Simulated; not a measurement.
## Magnetic state of MnCuO2 (Crednerite) from several starts

Does MnCuO2 (Crednerite) prefer parallel or opposed moments?

Main program and level: unnamed code; PBEsol with U = 6 eV on Cu d and U = 4 eV on Mn d; plane-wave spin-polarised DFT, collinear, default PAW files, self-consistent single point.

Most raw output is cut from this account.

The database entry behind the starting cell differs from later determinations by our own check (a about 1 % short, old inner coordinates), so it need not match the best structure at ambient conditions.

### 1. The starting structure

The structure is monoclinic, space group C2/m (No. 12). The conventional cell has a = 5.530 Å, b = 2.884 Å, c = 5.898 Å, α = 90.00°, β = 104.60°, γ = 90.00°. Nearest to Mn lie 6 O at 1.79 to 2.24 Å. Nearest to Cu lie 2 O at 2.04 Å. O has 3 Mn at 1.79 to 2.24 Å and 1 Cu at 2.04 Å nearest. Farther neighbours and most contacts between anions are not listed.

As a file:

```cif
data_structure
_symmetry_space_group_name_H-M 'P 1'
_symmetry_Int_Tables_number 1
_cell_length_a 3.1184
_cell_length_b 3.1184
_cell_length_c 5.8980
_cell_angle_alpha 102.915
_cell_angle_beta 102.915
_cell_angle_gamma 55.086
_cell_volume 45.51
loop_
_atom_site_label
_atom_site_type_symbol
_atom_site_fract_x
_atom_site_fract_y
_atom_site_fract_z
_atom_site_occupancy
Mn1 Mn 0.00000 0.00000 0.00000 1
Cu2 Cu 0.50000 0.50000 0.50000 1
O3 O 0.41600 0.41600 0.14300 1
O4 O 0.58400 0.58400 0.85700 1
```

### 2. Start 1: ferro ++

The first start has every moment pointing the same way.

Contents of input.yaml:

```yaml
crystal:
  lattice:
    - [2.765, -1.442, 0.0]
    - [2.765, 1.442, 0.0]
    - [-1.4867050749, 0.0, 5.7075486875]
  atoms:
    - { symbol: Mn, position: [0.0, 0.0, 0.0], spin: 4.5 }
    - { symbol: Cu, position: [0.5, 0.5, 0.5], spin: 1.0 }
    - { symbol: O, position: [0.416, 0.416, 0.143] }
    - { symbol: O, position: [0.584, 0.584, 0.857] }
magnetization:
  spin_polarized: true
kpoints:
  mp_grid: { grid: [10, 10, 4] }
hamiltonian:
  xc: pbesol
  hubbard:
    sites:
      - { species: Cu, l: d, u_eff: 6.0 }
      - { species: Mn, l: d, u_eff: 4.0 }
scf:
  occupations: { method: fermi_dirac, width: 0.1 }
checkpoint:
  write: ground.run
  compress: false
  write_wavefunctions: false
  write_every: 100000
output:
  write_density: true
  write_potential: true
  elf: true
  volumetric_format: npy
```

Run with:

```sh
$ dft run input.yaml --threads 4 --pin off --max-ram 8192MiB --backend cpu --events-out ev --progress --plain --runs-dir out
```

The job ended after 6.9 s (4 threads of Arm Neoverse V2, shared host; peak memory 0.59 GiB; 25 s of CPU time).

Site moment by atom:

```
atom  site moment (μB)
 Mn1              3.09
 Cu2              0.01
  O3              0.04
  O4              0.04
```

The run ends ferromagnetic, with moments up to 3.09 μB; some typed moments fell under 0.15 μB.

Spin density in the ac plane of the conventional cell at fractional y = 0.000, with atoms of Mn and Cu and O within 0.2 Å of it.

Ten even steps from '0' (0.0 e/Å³) to '9' (6.3 e/Å³), each cell a mean:
```
620000000000016
100000000000001
000000000000000
000000000000000
000000000000000
000000000000000
000000000000000
000000000000000
000000000000000
000000000000000
000000000000000
000000000000000
000000000000000
320000000000001
940000000000016
```
Columns run along a (5.5 Å), rows up along c (5.9 Å), edges of the conventional cell, whose origin can differ from the input's. Atoms in or near the plane, at fractional coordinates: Mn at (0.00, 0.00), Cu at (0.50, 0.50), O at (0.42, 0.14), O at (0.58, 0.86).

Valence density in the ac plane of the conventional cell at fractional y = 0.000, with atoms of Mn and Cu and O within 0.2 Å of it. It is the smooth field of the valence electrons, not physical close to the nuclei.

Values in e/Å³, 15 rows by 15 columns, each cell a mean:
```
15  4  1  0  0  0  0  1  2  3  1  0  1  4 14
 3  1  0  0  0  0  0  2  6  6  3  1  0  1  3
 0  0  0  0  0  0  1  3  6  5  2  0  0  0  0
 0  0  0  0  0  0  0  1  2  1  1  0  0  0  0
 0  0  0  0  0  0  0  0  1  0  0  0  0  0  0
 0  0  0  0  0  0  1  2  3  1  0  0  0  0  0
 0  0  0  0  0  1  5 25 20  3  0  0  0  0  0
 0  0  0  0  0  1 14 51 27  3  0  0  0  0  0
 0  0  0  0  0  1  6 12  5  1  0  0  0  0  0
 0  0  0  0  0  0  1  1  1  0  0  0  0  0  0
 0  0  0  0  0  0  1  1  0  0  0  0  0  0  0
 0  0  0  0  0  2  4  3  1  0  0  0  0  0  0
 1  1  0  0  1  5  7  5  1  0  0  0  0  0  0
 8  4  1  0  1  4  5  2  1  0  0  0  0  1  4
22  9  1  0  1  1  1  1  0  0  0  0  0  3 15
```
Columns run along a (5.5 Å), rows up along c (5.9 Å), edges of the conventional cell, whose origin can differ from the input's. Atoms in or near the plane, at fractional coordinates: Mn at (0.00, 0.00), Cu at (0.50, 0.50), O at (0.42, 0.14), O at (0.58, 0.86).

ELF in the ac plane of the conventional cell at fractional y = 0.000, with atoms of Mn and Cu and O within 0.2 Å of it. It is the smooth field of the valence electrons, not physical close to the nuclei.

Ten even steps from '_' (0.02) to '@' (0.85), each cell a mean:
```
%%++::__..::::==##%%%%==::++%%
==::______..==%%****@@**..--++
..________::##@@**##@@++......
__________::**%%%%%%**::______
__________..::------::..______
__________....::::....________
......__....--****::....__....
..........::++@@**::..........
..______....--==--....______..
________............__________
________::==****++::__________
______::**%%%%%%%%==__________
::::..--%%%%==##%%--________..
##**::--%%%%##%%==..______::++
@@##--::**%%**--::====....++@@
```
Columns run along a (5.5 Å), rows up along c (5.9 Å), edges of the conventional cell, whose origin can differ from the input's. Atoms in or near the plane, at fractional coordinates: Mn at (0.00, 0.00), Cu at (0.50, 0.50), O at (0.42, 0.14), O at (0.58, 0.86).

### 3. Order 2, typed as antiferro q=(0,1/2,1/2) +−−+

Wavevectors q are in fractions of the reciprocal vectors of the first cell as typed.

Now an order with opposed moments, at the same cutoff and smearing.

The shells start from the occupation matrices of the lowest run so far, in the hope that the orders share one orbital state.

The cell is doubled to 8 atoms to hold this order.

Contents of input.yaml:

```yaml
crystal:
  lattice:
    - [2.765, -1.442, 0.0]
    - [5.53, 2.884, 0.0]
    - [1.2782949251, 1.442, 5.7075486875]
  atoms:
    - { symbol: Mn, position: [0.0, 0.0, 0.0], spin: 4.5 }
    - { symbol: Mn, position: [0.0, 0.5, 0.0], spin: -4.5 }
    - { symbol: Cu, position: [0.5, 0.0, 0.5], spin: -1.0 }
    - { symbol: Cu, position: [0.5, 0.5, 0.5], spin: 1.0 }
    - { symbol: O, position: [0.416, 0.1365, 0.143] }
    - { symbol: O, position: [0.416, 0.6365, 0.143] }
    - { symbol: O, position: [0.584, 0.8635, 0.857] }
    - { symbol: O, position: [0.584, 0.3635, 0.857] }
magnetization:
  spin_polarized: true
kpoints:
  mp_grid: { grid: [9, 5, 4] }
hamiltonian:
  xc: pbesol
  hubbard:
    occupation_matrices:
      a0_more:
        matrix:
          - [0.9892, 0.0037, 0.0, -0.0087, 0.0]
          - [0.0037, 0.9843, 0.0, 0.0144, 0.0]
          - [0.0, 0.0, 0.6605, 0.0, -0.2513]
          - [-0.0087, 0.0144, 0.0, 0.9718, 0.0]
          - [0.0, 0.0, -0.2513, 0.0, 0.7991]
      a0_less:
        matrix:
          - [0.0722, 0.0019, 0.0, 0.0105, 0.0]
          - [0.0019, 0.0998, 0.0, -0.0337, 0.0]
          - [0.0, 0.0, 0.222, 0.0, 0.1027]
          - [0.0105, -0.0337, 0.0, 0.1284, 0.0]
          - [0.0, 0.0, 0.1027, 0.0, 0.1668]
      a1_more:
        matrix:
          - [0.9298, -0.0042, 0.0, -0.002, 0.0]
          - [-0.0042, 0.9977, 0.0, 0.0001, 0.0]
          - [0.0, 0.0, 0.997, 0.0, 0.0002]
          - [-0.002, 0.0001, 0.0, 0.9951, 0.0]
          - [0.0, 0.0, 0.0002, 0.0, 0.9963]
      a1_less:
        matrix:
          - [0.9272, -0.0021, 0.0, -0.0012, 0.0]
          - [-0.0021, 0.9979, 0.0, 0.0001, 0.0]
          - [0.0, 0.0, 0.9975, 0.0, -0.0004]
          - [-0.0012, 0.0001, 0.0, 0.995, 0.0]
          - [0.0, 0.0, -0.0004, 0.0, 0.9961]
    sites:
      - { site: 0, l: d, u_eff: 4.0, starting_ns: [{ spin: up, occupation_matrix: a0_more }, { spin: down, occupation_matrix: a0_less }] }
      - { site: 1, l: d, u_eff: 4.0, starting_ns: [{ spin: up, occupation_matrix: a0_less }, { spin: down, occupation_matrix: a0_more }] }
      - { site: 2, l: d, u_eff: 6.0, starting_ns: [{ spin: up, occupation_matrix: a1_less }, { spin: down, occupation_matrix: a1_more }] }
      - { site: 3, l: d, u_eff: 6.0, starting_ns: [{ spin: up, occupation_matrix: a1_more }, { spin: down, occupation_matrix: a1_less }] }
scf:
  occupations: { method: fermi_dirac, width: 0.1 }
  lower_state_search: "off"
checkpoint:
  write: ground.run
  compress: false
  write_wavefunctions: false
  write_every: 100000
```

Run time: 23 s. Hardware: 4 threads; peak memory 1.1 GiB.

Site moment by atom:

```
atom  site moment (μB)
 Mn1              3.03
 Mn2             -3.03
 Cu3              0.00
 Cu4              0.00
  O5              0.03
  O6             -0.03
  O7              0.03
  O8             -0.03
```

The run ends antiferromagnetic, with moments up to 3.03 μB; some typed moments fell under 0.15 μB, 23.1 meV an atom below the first run in free energy.

### 4. Order 3, typed as antiferro q=(0,0,1/2) +−+−

The density is converged from the given moments; the state reached depends on that start.

To compare like with like, the orbital state of the lowest run so far is carried over.

This order needs a doubled cell of 8 atoms.

This run holds the same structure in another cell (b 6.237 → 3.118 Å, c 6.024 → 11.796 Å, α 72.6 → 102.9°, β 85.6 → 102.9°).

Contents of input.yaml:

```yaml
crystal:
  lattice:
    - [2.765, -1.442, 0.0]
    - [2.765, 1.442, 0.0]
    - [-2.9734101498, 0.0, 11.415097375]
  atoms:
    - { symbol: Mn, position: [0.0, 0.0, 0.0], spin: 4.5 }
    - { symbol: Mn, position: [0.0, 0.0, 0.5], spin: -4.5 }
    - { symbol: Cu, position: [0.5, 0.5, 0.25], spin: 1.0 }
    - { symbol: Cu, position: [0.5, 0.5, 0.75], spin: -1.0 }
    - { symbol: O, position: [0.416, 0.416, 0.0715] }
    - { symbol: O, position: [0.416, 0.416, 0.5715] }
    - { symbol: O, position: [0.584, 0.584, 0.4285] }
    - { symbol: O, position: [0.584, 0.584, 0.9285] }
magnetization:
  spin_polarized: true
kpoints:
  mp_grid: { grid: [10, 10, 2] }
hamiltonian:
  xc: pbesol
  hubbard:
    occupation_matrices:
      a0_more:
        matrix:
          - [0.988, 0.0041, 0.0004, -0.0082, -0.0002]
          - [0.0041, 0.9827, -0.0023, 0.0142, -0.0033]
          - [0.0004, -0.0023, 0.6568, 0.0004, -0.2607]
          - [-0.0082, 0.0142, 0.0004, 0.9744, 0.0016]
          - [-0.0002, -0.0033, -0.2607, 0.0016, 0.7856]
      a0_less:
        matrix:
          - [0.0831, 0.0021, 0.0021, 0.0135, -0.0013]
          - [0.0021, 0.1069, -0.0038, -0.0302, 0.0003]
          - [0.0021, -0.0038, 0.2308, -0.003, 0.0928]
          - [0.0135, -0.0302, -0.003, 0.1462, 0.0028]
          - [-0.0013, 0.0003, 0.0928, 0.0028, 0.1716]
      a1_more:
        matrix:
          - [0.9285, -0.0023, -0.0002, -0.0015, 0.0]
          - [-0.0023, 0.9979, -0.0002, 0.0, 0.0]
          - [-0.0002, -0.0002, 0.9974, -0.0001, -0.0001]
          - [-0.0015, 0.0, -0.0001, 0.995, 0.0]
          - [0.0, 0.0, -0.0001, 0.0, 0.9962]
      a1_less:
        matrix:
          - [0.9274, -0.0041, 0.0002, -0.0016, 0.0]
          - [-0.0041, 0.9977, 0.0002, 0.0001, 0.0]
          - [0.0002, 0.0002, 0.9974, 0.0, -0.0001]
          - [-0.0016, 0.0001, 0.0, 0.9952, 0.0]
          - [0.0, 0.0, -0.0001, 0.0, 0.9963]
    sites:
      - { site: 0, l: d, u_eff: 4.0, starting_ns: [{ spin: up, occupation_matrix: a0_more }, { spin: down, occupation_matrix: a0_less }] }
      - { site: 1, l: d, u_eff: 4.0, starting_ns: [{ spin: up, occupation_matrix: a0_less }, { spin: down, occupation_matrix: a0_more }] }
      - { site: 2, l: d, u_eff: 6.0, starting_ns: [{ spin: up, occupation_matrix: a1_more }, { spin: down, occupation_matrix: a1_less }] }
      - { site: 3, l: d, u_eff: 6.0, starting_ns: [{ spin: up, occupation_matrix: a1_less }, { spin: down, occupation_matrix: a1_more }] }
scf:
  occupations: { method: fermi_dirac, width: 0.1 }
  lower_state_search: "off"
checkpoint:
  write: ground.run
  compress: false
  write_wavefunctions: false
  write_every: 100000
```

Wall time 20 s (4 threads); peak memory 1.1 GiB.

Site moment by atom:

```
atom  site moment (μB)
 Mn1              3.09
 Mn2             -3.09
 Cu3              0.00
 Cu4              0.00
  O5              0.02
  O6             -0.02
  O7             -0.02
  O8              0.02
```

The run ends antiferromagnetic, with moments up to 3.09 μB; some typed moments fell under 0.15 μB, 0.752 meV an atom below the first run in free energy.

### 5. Run 4 (antiferro q=(1/2,1/2,0) +−−+)

To compare like with like, the orbital state of the lowest run so far is carried over.

This order needs a doubled cell of 8 atoms.

This run holds the same structure in another cell (a 3.118 → 6.237 Å, b 3.118 → 5.530 Å, c 11.796 → 5.898 Å, α 102.9 → 104.6°, γ 55.1 → 27.5°).

input.yaml: that of step 4 with these lines changed.

```diff
@@ -2,14 +2,14 @@
   lattice:
-    - [2.765, -1.442, 0.0]
-    - [2.765, 1.442, 0.0]
-    - [-2.9734101498, 0.0, 11.415097375]
+    - [5.53, -2.884, 0.0]
+    - [5.53, 0.0, 0.0]
+    - [-1.4867050749, 0.0, 5.7075486875]
   atoms:
     - { symbol: Mn, position: [0.0, 0.0, 0.0], spin: 4.5 }
-    - { symbol: Mn, position: [0.0, 0.0, 0.5], spin: -4.5 }
-    - { symbol: Cu, position: [0.5, 0.5, 0.25], spin: 1.0 }
-    - { symbol: Cu, position: [0.5, 0.5, 0.75], spin: -1.0 }
-    - { symbol: O, position: [0.416, 0.416, 0.0715] }
-    - { symbol: O, position: [0.416, 0.416, 0.5715] }
-    - { symbol: O, position: [0.584, 0.584, 0.4285] }
-    - { symbol: O, position: [0.584, 0.584, 0.9285] }
+    - { symbol: Mn, position: [0.5, 0.0, 0.0], spin: -4.5 }
+    - { symbol: Cu, position: [0.0, 0.5, 0.5], spin: -1.0 }
+    - { symbol: Cu, position: [0.5, 0.5, 0.5], spin: 1.0 }
+    - { symbol: O, position: [0.0, 0.416, 0.143] }
+    - { symbol: O, position: [0.5, 0.416, 0.143] }
+    - { symbol: O, position: [0.0, 0.584, 0.857] }
+    - { symbol: O, position: [0.5, 0.584, 0.857] }
 magnetization:
@@ -17,3 +17,3 @@
 kpoints:
-  mp_grid: { grid: [10, 10, 2] }
+  mp_grid: { grid: [5, 10, 4] }
 hamiltonian:
@@ -53,4 +53,4 @@
       - { site: 1, l: d, u_eff: 4.0, starting_ns: [{ spin: up, occupation_matrix: a0_less }, { spin: down, occupation_matrix: a0_more }] }
-      - { site: 2, l: d, u_eff: 6.0, starting_ns: [{ spin: up, occupation_matrix: a1_more }, { spin: down, occupation_matrix: a1_less }] }
-      - { site: 3, l: d, u_eff: 6.0, starting_ns: [{ spin: up, occupation_matrix: a1_less }, { spin: down, occupation_matrix: a1_more }] }
+      - { site: 2, l: d, u_eff: 6.0, starting_ns: [{ spin: up, occupation_matrix: a1_less }, { spin: down, occupation_matrix: a1_more }] }
+      - { site: 3, l: d, u_eff: 6.0, starting_ns: [{ spin: up, occupation_matrix: a1_more }, { spin: down, occupation_matrix: a1_less }] }
 scf:
```

Run time: 11 s. Hardware: 4 threads; peak memory 1.1 GiB.

The run ends antiferromagnetic, with moments up to 3.06 μB; some typed moments fell under 0.15 μB, 5.98 meV an atom below the first run in free energy.

### 6. Order 5, typed as antiferro q=(0,1/2,0) +−+−

The shells start from the occupation matrices of the lowest run so far, in the hope that the orders share one orbital state.

This order needs a doubled cell of 8 atoms.

This run holds the same structure in another cell (a 6.237 → 3.118 Å, b 5.530 → 6.237 Å, α 104.6 → 102.9°, γ 27.5 → 55.1°).

input.yaml: that of step 5 with these lines changed.

```diff
@@ -2,4 +2,4 @@
   lattice:
-    - [5.53, -2.884, 0.0]
-    - [5.53, 0.0, 0.0]
+    - [2.765, -1.442, 0.0]
+    - [5.53, 2.884, 0.0]
     - [-1.4867050749, 0.0, 5.7075486875]
@@ -7,9 +7,9 @@
     - { symbol: Mn, position: [0.0, 0.0, 0.0], spin: 4.5 }
-    - { symbol: Mn, position: [0.5, 0.0, 0.0], spin: -4.5 }
-    - { symbol: Cu, position: [0.0, 0.5, 0.5], spin: -1.0 }
-    - { symbol: Cu, position: [0.5, 0.5, 0.5], spin: 1.0 }
-    - { symbol: O, position: [0.0, 0.416, 0.143] }
-    - { symbol: O, position: [0.5, 0.416, 0.143] }
-    - { symbol: O, position: [0.0, 0.584, 0.857] }
-    - { symbol: O, position: [0.5, 0.584, 0.857] }
+    - { symbol: Mn, position: [0.0, 0.5, 0.0], spin: -4.5 }
+    - { symbol: Cu, position: [0.5, 0.25, 0.5], spin: 1.0 }
+    - { symbol: Cu, position: [0.5, 0.75, 0.5], spin: -1.0 }
+    - { symbol: O, position: [0.416, 0.208, 0.143] }
+    - { symbol: O, position: [0.416, 0.708, 0.143] }
+    - { symbol: O, position: [0.584, 0.292, 0.857] }
+    - { symbol: O, position: [0.584, 0.792, 0.857] }
 magnetization:
@@ -17,3 +17,3 @@
 kpoints:
-  mp_grid: { grid: [5, 10, 4] }
+  mp_grid: { grid: [10, 5, 4] }
 hamiltonian:
@@ -53,4 +53,4 @@
       - { site: 1, l: d, u_eff: 4.0, starting_ns: [{ spin: up, occupation_matrix: a0_less }, { spin: down, occupation_matrix: a0_more }] }
-      - { site: 2, l: d, u_eff: 6.0, starting_ns: [{ spin: up, occupation_matrix: a1_less }, { spin: down, occupation_matrix: a1_more }] }
-      - { site: 3, l: d, u_eff: 6.0, starting_ns: [{ spin: up, occupation_matrix: a1_more }, { spin: down, occupation_matrix: a1_less }] }
+      - { site: 2, l: d, u_eff: 6.0, starting_ns: [{ spin: up, occupation_matrix: a1_more }, { spin: down, occupation_matrix: a1_less }] }
+      - { site: 3, l: d, u_eff: 6.0, starting_ns: [{ spin: up, occupation_matrix: a1_less }, { spin: down, occupation_matrix: a1_more }] }
 scf:
```

It took 48 s on 4 threads; peak memory 1.2 GiB.

The run ends antiferromagnetic, with moments up to 3.03 μB; some typed moments fell under 0.15 μB, 23.0 meV an atom below the first run in free energy.

(Part 1 of 2 ends here.)

[Logs and program files are shortened in this print: banners, set-up blocks, solver, clock and traceback lines can be left out without a mark of their own.]

[Logs are printed without paths, hosts, clocks, repeated set-up lines and the standing remarks that a program may print on its own settings, such as how far it seeks lower states.]

[Hosts, paths, dates, database ids (printed as entryN), source tags and the programs' standing remarks are cut or masked in the printed files.]

[Where a cell is said to come from a database of computed structures, the database is the Materials Project.]
